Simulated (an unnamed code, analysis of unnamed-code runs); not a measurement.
## Sn_Mg in MgO (Fm-3m): charge-transition levels and formation energies

Aim: at which Fermi levels does Sn_Mg in MgO (Fm-3m) change its charge? The model is a cell of 64 host atoms with 1 Mg taken out and 1 Sn put in.

Calculated with the unnamed code; place-levels on PBEsol runs: charge-transition levels and formation energies with image-charge correction and potential alignment at the atomic sites.

The experiments to compare with:

“Electronic structure of alkaline earth and post-transition metal oxides” (2009, arxiv:0908.1581) quotes from earlier work for MgO, rocksalt (bulk crystal): band gap (literature experimental gap) 7.83 eV [Literature value based on experiment; other listed experimental values range from 7.7 to …].

## Step 1: Starting point

The cell holds 64 atoms: 31 Mg, 32 O and 1 Sn. Its edges and angles: a = 8.429 Å, b = 8.429 Å, c = 8.429 Å, α = 90.0°, β = 90.0°, γ = 90.0°. It derives from MgO (space group Fm-3m). Nearest the centre at fractional (0.500, 0.500, 0.500): Sn57 at 0.00 Å, O31 at 2.11 Å, O46 at 2.11 Å, O53 at 2.11 Å, O63 at 2.11 Å, O62 at 2.11 Å, O61 at 2.11 Å, Mg12 at 2.98 Å.

As a file:

```xyz
64
Lattice="8.4288 0.0000 0.0000 0.0000 8.4288 0.0000 0.0000 0.0000 8.4288" Properties=species:S:1:pos:R:3 pbc="T T T"
Mg    0.0000    0.0000    0.0000
Mg    0.0000    2.1072    2.1072
Mg    2.1072    0.0000    2.1072
Mg    2.1072    2.1072    0.0000
O     0.0000    0.0000    2.1072
O     0.0000    2.1072    0.0000
O     2.1072    0.0000    0.0000
O     2.1072    2.1072    2.1072
Mg    0.0000    0.0000    4.2144
Mg    0.0000    2.1072    6.3216
Mg    2.1072    0.0000    6.3216
Mg    2.1072    2.1072    4.2144
O     0.0000    0.0000    6.3216
O     0.0000    2.1072    4.2144
O     2.1072    0.0000    4.2144
O     2.1072    2.1072    6.3216
Mg    0.0000    4.2144    0.0000
Mg    0.0000    6.3216    2.1072
Mg    2.1072    4.2144    2.1072
Mg    2.1072    6.3216    0.0000
O     0.0000    4.2144    2.1072
O     0.0000    6.3216    0.0000
O     2.1072    4.2144    0.0000
O     2.1072    6.3216    2.1072
Mg    0.0000    4.2144    4.2144
Mg    0.0000    6.3216    6.3216
Mg    2.1072    4.2144    6.3216
Mg    2.1072    6.3216    4.2144
O     0.0000    4.2144    6.3216
O     0.0000    6.3216    4.2144
O     2.1072    4.2144    4.2144
O     2.1072    6.3216    6.3216
Mg    4.2144    0.0000    0.0000
Mg    4.2144    2.1072    2.1072
Mg    6.3216    0.0000    2.1072
Mg    6.3216    2.1072    0.0000
O     4.2144    0.0000    2.1072
O     4.2144    2.1072    0.0000
O     6.3216    0.0000    0.0000
O     6.3216    2.1072    2.1072
Mg    4.2144    0.0000    4.2144
Mg    4.2144    2.1072    6.3216
Mg    6.3216    0.0000    6.3216
Mg    6.3216    2.1072    4.2144
O     4.2144    0.0000    6.3216
O     4.2144    2.1072    4.2144
O     6.3216    0.0000    4.2144
O     6.3216    2.1072    6.3216
Mg    4.2144    4.2144    0.0000
Mg    4.2144    6.3216    2.1072
Mg    6.3216    4.2144    2.1072
Mg    6.3216    6.3216    0.0000
O     4.2144    4.2144    2.1072
O     4.2144    6.3216    0.0000
O     6.3216    4.2144    0.0000
O     6.3216    6.3216    2.1072
Sn    4.2144    4.2144    4.2144
Mg    4.2144    6.3216    6.3216
Mg    6.3216    4.2144    6.3216
Mg    6.3216    6.3216    4.2144
O     4.2144    4.2144    6.3216
O     4.2144    6.3216    4.2144
O     6.3216    4.2144    4.2144
O     6.3216    6.3216    6.3216
```

Screening for the image-charge correction: ε∞ = 3.25, ε0 = 10.37, from a response run on this crystal (DFPT, PBEsol) at that run's own cell.

The cell's shortest repeat is 8.4 Å.

## Step 2: Charge states

A transition level is the Fermi level at which two charge states cost the same, so each charge needs its own total energy, at its own relaxed structure.

Each atom starts 0.05 Å or so off its site in a random direction: a symmetric start keeps its symmetry, and would miss off-centre moves and Jahn–Teller distortions. Forces are taken at the zone centre alone. The cell holds 1 electron fewer than the neutral one, with a uniform background that keeps it neutral on the whole. The electron count is odd, so at least one spin is unpaired; this run locks the moment at 1 μB.

The sampling was tested on the host first: at the k-points planned (1x1x1 Gamma-centred) its energy lies 0.010 eV an atom from the dense-mesh value, under the bound of 0.02 eV set for this test; that bounds the host's error, not the defect's.

One state's input; the others differ in charge, spin, start and seed, and in occupations where the table says so.

Input file qp1_M1.relax_smeared/input.yaml:

```yaml
crystal:
  lattice:
    - [4.2144038, 0.0, 0.0]
    - [0.0, 4.2144038, 0.0]
    - [0.0, 0.0, 4.2144038]
  atoms:
    - { symbol: Mg, position: [0.0, 0.0, 0.0] }
    - { symbol: Mg, position: [0.0, 0.5, 0.5] }
    - { symbol: Mg, position: [0.5, 0.0, 0.5] }
    - { symbol: Mg, position: [0.5, 0.5, 0.0] }
    - { symbol: O, position: [0.0, 0.0, 0.5] }
    - { symbol: O, position: [0.0, 0.5, 0.0] }
    - { symbol: O, position: [0.5, 0.0, 0.0] }
    - { symbol: O, position: [0.5, 0.5, 0.5] }
  supercell: [2, 2, 2]
  defects: [{ substitution: { at: 56, symbol: Sn } }]
total_charge: 1
basis:
  ecutwfc: 420
  xc_grid: 2
hamiltonian:
  xc: pbesol
kpoints:
  mp_grid: { grid: [1, 1, 1] }
magnetization:
  spin_polarized: true
  initial_magnetization: 1
  spin_locking: { lock_magnetization: hard }
scf:
  occupations: { method: fermi_dirac, width: 0.01 }
  max_iter: 80
output:
  forces: true
  charged_corrections: { epsilon: 3.25, static_epsilon: 10.37 }
relax:
  f_tol: 0.01
  max_steps: 80
  random_displacement: { amplitude: 0.05, seed: 6184 }
checkpoint:
  write: "../qp1_M1.relax_smeared.run"
  compress: false
  write_wavefunctions: true
  write_every: 100000
```

Launch:

```console
$ dft run input.yaml --threads 4 --pin off --max-ram 14131MiB --backend cpu --events-out ev --progress --plain --runs-dir out
```

The run of this state that the levels use, under PBEsol:

Input file qp1_M1.point/input.yaml:

```yaml
crystal:
  checkpoint: "../qp1_M1.relax_smeared.run"
  host: checkpoint
total_charge: 1
basis:
  ecutwfc: 420
  xc_grid: 2
hamiltonian:
  xc: pbesol
kpoints:
  mp_grid: { grid: [1, 1, 1] }
magnetization:
  spin_polarized: true
  initial_magnetization: 1
  spin_locking: { lock_magnetization: hard }
scf:
  occupations: { method: fermi_dirac, width: 0.01 }
  max_iter: 80
output:
  forces: true
  eigenvalues: true
  charged_corrections:
    epsilon: 3.25
    static_epsilon: 10.37
    defect_position: [0.5, 0.5, 0.5]
  eigenstates: { localisation: true }
  populations: true
  efg: {}
  band_densities: [{ bands: [v1, v1] }, { bands: [c1, c1] }]
  write_density: true
  write_potential: true
  volumetric_format: npy
  elf: true
checkpoint:
  read: "../qp1_M1.relax_smeared.run"
  write: "../qp1_M1.point.run"
  compress: false
  write_wavefunctions: false
  write_every: 100000
```

Relaxations under PBEsol at the zone centre alone; times on 4 threads of Arm Neoverse V1, shared host:

| charge | moment (μB) | occupations | outcome | steps | largest displacement against the far atoms (Å) | time |
| --- | --- | --- | --- | --- | --- | --- |
| 0 | 0 | fermi-dirac | converged | 6 | 0.15 | 28 s |
| +1 | 1 | fermi-dirac | converged | 5 | 0.07 | 43 s |

Single points under PBEsol at the zone centre alone; times on 4 threads of Arm Neoverse V1, shared host:

| charge | moment (μB) | occupations | outcome | time |
| --- | --- | --- | --- | --- |
| 0 | 0 | fermi-dirac | converged | 5.4 s |
| +1 | 1 | fermi-dirac | converged | 17 s |

Distances (Å) from Sn57 to the nearest atoms after relaxation with PBEsol:

| charge | moment (μB) | 1. | 2. | 3. | 4. | 5. | 6. |
| --- | --- | --- | --- | --- | --- | --- | --- |
| 0 | 0 | O 2.26 | O 2.26 | O 2.26 | O 2.26 | O 2.26 | O 2.26 |
| +1 | 1 | O 2.16 | O 2.16 | O 2.16 | O 2.16 | O 2.16 | O 2.16 |

## Step 3: place-levels, PBEsol

A charged cell interacts with its images and the background, and its potential has another zero than the host's. place-levels removes the first by a point-charge model, screened by the static dielectric constant since the ions have relaxed around the charge, and the second by comparing potentials at atoms far from the defect.

The host is a run of the defect-free crystal in the same cutoffs, grids and k-points, so that basis and sampling errors cancel in part in the differences. The host is run in a cell of 8 atoms on a matching mesh. Its band edges are searched through the zone by a band path, so the gap is smaller than, or equal to, that on the mesh. Chemical potentials are energies per atom of Mg (hcp) and Sn (alpha-Sn (diamond)), run with the same functional and cutoff.

Input file levels.point.yaml:

```yaml
host:
  run: host.point.run
states: [q0.point.run, qp1_M1.point.run]
geometry_from:
  q0.point.run: q0.relax_smeared.run
  qp1_M1.point.run: qp1_M1.relax_smeared.run
chemical_potentials:
  Mg:
    energy: -1912.053531
    dataset: "<sha256 of the dataset>"
  Sn:
    energy: -5949.752393
    dataset: "<sha256 of the dataset>"
epsilon: 3.25
static_epsilon: 10.37
vertical:
  - { from: qp1_M1.point.run, to: qp1_M1.point_neutral.run }
```

Launch:

```console
$ dft place-levels levels.point.yaml -- --threads 4 --pin off --max-ram 14131MiB
```

Numbers of over 12 decimals in the logs are rounded to 6 here.

Output:

```text
[... repeated set-up lines and file paths are left out, and long positions are rounded to six places ...]
(+1/0) 2.883 eV above the valence edge, 1.724 eV under the conduction edge
formation energy of charge +1: +3.052 eV with the Fermi level at the valence edge
formation energy of charge 0: +5.935 eV with the Fermi level at the valence edge
vertical +1 to 0: no energy, since no alignment is typed
  the change from vertical[0].from (qp1_M1.point.run) to vertical[0].to (qp1_M1.point_neutral.run): by its spins about the atoms it stands at 0.501 0.500 0.500, with an rms radius of about 2.8 Å (1.6 1.6 1.6 Å across the planes of the cell's vectors); [...]
  edges by pbesol, gap 4.607 eV; the host is sampled to repeats of 8.43 Å
  the defect's cells are sampled to repeats of 8.43 Å, like sampling
  charge +1: -83269.9179 eV with its correction of +0.587 eV, at epsilon 10.37, aligned at sites: +0.3528 eV, mean over 37 atomic sites at or beyond 4.21 Å from the defect at [0.5000, 0.5000, 0.5000], with +0.000000 for the charge's moments and without [...]
  charge 0: +0.000 eV for its dipole among its images, +0.000 omitted
  of states[1] (qp1_M1.point.run): it parts from the run at its places by a charge that spreads by about 1.6 Å along one vector (1.5 Å or more is wide), by the spins about the atoms, where the cell does not tell a trapped carrier from a band state. [...]
  of states[0] (q0.point.run): its only k-point is the zone centre, where a defect's energies can be off by tenths of an eV or more: see "From the zone centre to a mesh" in the quickstart
  of vertical[0].from (qp1_M1.point.run): its only k-point is the zone centre, where a defect's energies can be off by tenths of an eV or more: see "From the zone centre to a mesh" in the quickstart; [...]
  of vertical[0].to (qp1_M1.point_neutral.run): its only k-point is the zone centre, where a defect's energies can be off by tenths of an eV or more: see "From the zone centre to a mesh" in the quickstart
```

It took 0.23 s on 4 threads of Arm Neoverse V1, shared host.

Levels between the charges placed, in eV above the valence top:

|  | gap (eV) | (+1/0) |
| --- | --- | --- |
| PBEsol | 4.61 | 2.88 |

Corrections by state:

| charge | moment (μB) | image terms and alignment (eV) | band filling (eV) | ε used | over the lowest of its charge, as the program ranks them, band filling apart (eV) |
| --- | --- | --- | --- | --- | --- |
| +1 | 1.0 | 0.587 | - | 10.37 | 0.000 |
| 0 | 0.0 | 0.000 | - | - | 0.000 |

The charged structures listed were also run neutral, and place-levels reads from each pair, by the potential or the spins, how wide the charge is by which they differ; that can be the carrier of either run.

| charge | rms radius (Å) | spread where it is widest against the cell (Å) | wide from (Å) | reading |
| --- | --- | --- | --- | --- |
| +1 | 2.8 | 1.62 | 1.46 | wide |

The neutral runs of these pairs need not share the spin of the lowest neutral state, and very wide values only mean spread over the cell.

From the program's caveats on the states, each cut to its opening words:

- charge +1 (1 μB): it parts from the run at its places by a charge that spreads by about 1.6 Å along one vector (1.5 Å or more is wide), by the spins about the atoms, where the [...]
- charge +1 (1 μB), 0: its only k-point is the zone centre, where a defect's energies can be off by tenths of an eV or more

The host's formation energy from the elements is -2.768 eV per atom; it sets how far the chemical potentials can move.

Limit set by the element alone; other compounds of these elements are not counted. Chemical potentials from the elements' reference states: Mg 0.00 eV, O -5.54 eV, Sn 0.00 eV. Formation energies (Mg-rich), with the Fermi level at the valence top and at the conduction bottom (gap 4.61 eV):

| charge | at valence top (eV) | at conduction bottom (eV) | correction included (eV) |
| --- | --- | --- | --- |
| +1 | 3.05 | 7.66 | 0.59 |
| 0 | 5.94 | 5.94 | 0.00 |

(Fermi level (eV), lowest formation energy (eV)): (0.00, 3.05), (0.42, 3.47), (0.84, 3.89), (1.26, 4.31), (1.67, 4.73), (2.09, 5.14), (2.51, 5.57), (2.93, 5.94), (3.35, 5.94), (3.77, 5.94), (4.19, 5.94), (4.61, 5.94)

Limit set by the element alone; other compounds of these elements are not counted. Chemical potentials from the elements' reference states: O 0.00 eV, Mg -5.54 eV, Sn 0.00 eV. Formation energies (O-rich), with the Fermi level at the valence top and at the conduction bottom (gap 4.61 eV):

| charge | at valence top (eV) | at conduction bottom (eV) | correction included (eV) |
| --- | --- | --- | --- |
| +1 | -2.48 | 2.12 | 0.59 |
| 0 | 0.40 | 0.40 | 0.00 |

(Fermi level (eV), lowest formation energy (eV)): (0.00, -2.48), (0.42, -2.06), (0.84, -1.65), (1.26, -1.23), (1.67, -0.81), (2.09, -0.39), (2.51, 0.03), (2.93, 0.40), (3.35, 0.40), (3.77, 0.40), (4.19, 0.40), (4.61, 0.40)

## Step 4: Outcome

| Property | Result |
| --- | --- |
| gap of the host | 4.61 eV (PBEsol) |
| level (plus 1/0) | 2.88 eV above the valence top |
| lowest of the charges placed, just above the valence top (0.02 eV) | +1 |
| lowest of the charges placed, just below the conduction bottom (0.02 eV) | 0 |
| lowest formation energy at mid-gap of the charges run, Mg-rich | 5.36 eV |
| lowest formation energy at mid-gap of the charges run, O-rich | -0.18 eV |

What this shows: Of the charges placed (0 and +1), the lowest changes at 2.88 eV (+1/0) above the valence top, in a gap of 4.61 eV. Charges above +1 and below 0 were not placed, so these runs say nothing of levels that involve them. States placed: +1 at 1 μB; 0 at 0 μB. Other spin states or structures, where not listed, weren't placed. Sn is taken at its element; compounds, which aren't counted here, bound the chemical potentials and would shift these formation energies. Keep in mind: sampling at the zone centre alone can move energies of charged and open-shell states by tenths of an eV or more in cells of this size; the images are only 8.4 Å apart; PBEsol makes the gap too small and tends to spread out bound carriers; where a gas molecule sets a chemical potential or the host's formation energy, its binding is uncorrected; spin–orbit coupling, which can matter with heavy atoms, is left out.

Computed beside measured:

```
                             quantity  measured           PBEsol
band gap (least gap of the host) (eV)      7.83  4.61 (-3.22 eV)
```

Measured values from arxiv:0908.1581 (2009).

How well it matches: The band gap is off by -3.22 eV: a clear miss. Local and semilocal functionals usually give gaps below the measured ones. Zero-point and thermal motion shift the measured gap.

[Logs are printed without paths, hosts, clocks, repeated set-up lines and the standing remarks that a program may print on its own settings, such as how far it seeks lower states.]

[Hosts, paths, dates, database ids (printed as entryN), source tags and the programs' standing remarks are cut or masked in the printed files.]

[Where a table of states has a column of steps, it counts the stored structures, which are thinned; the runs took as many ionic steps or more.]

[A defect's name tells the site on which it was built; relaxed atoms can leave that site.]

[For some hosts the program warned that the k-mesh of the response run may be too coarse for force constants and the static dielectric constant; such warnings are not shown here.]
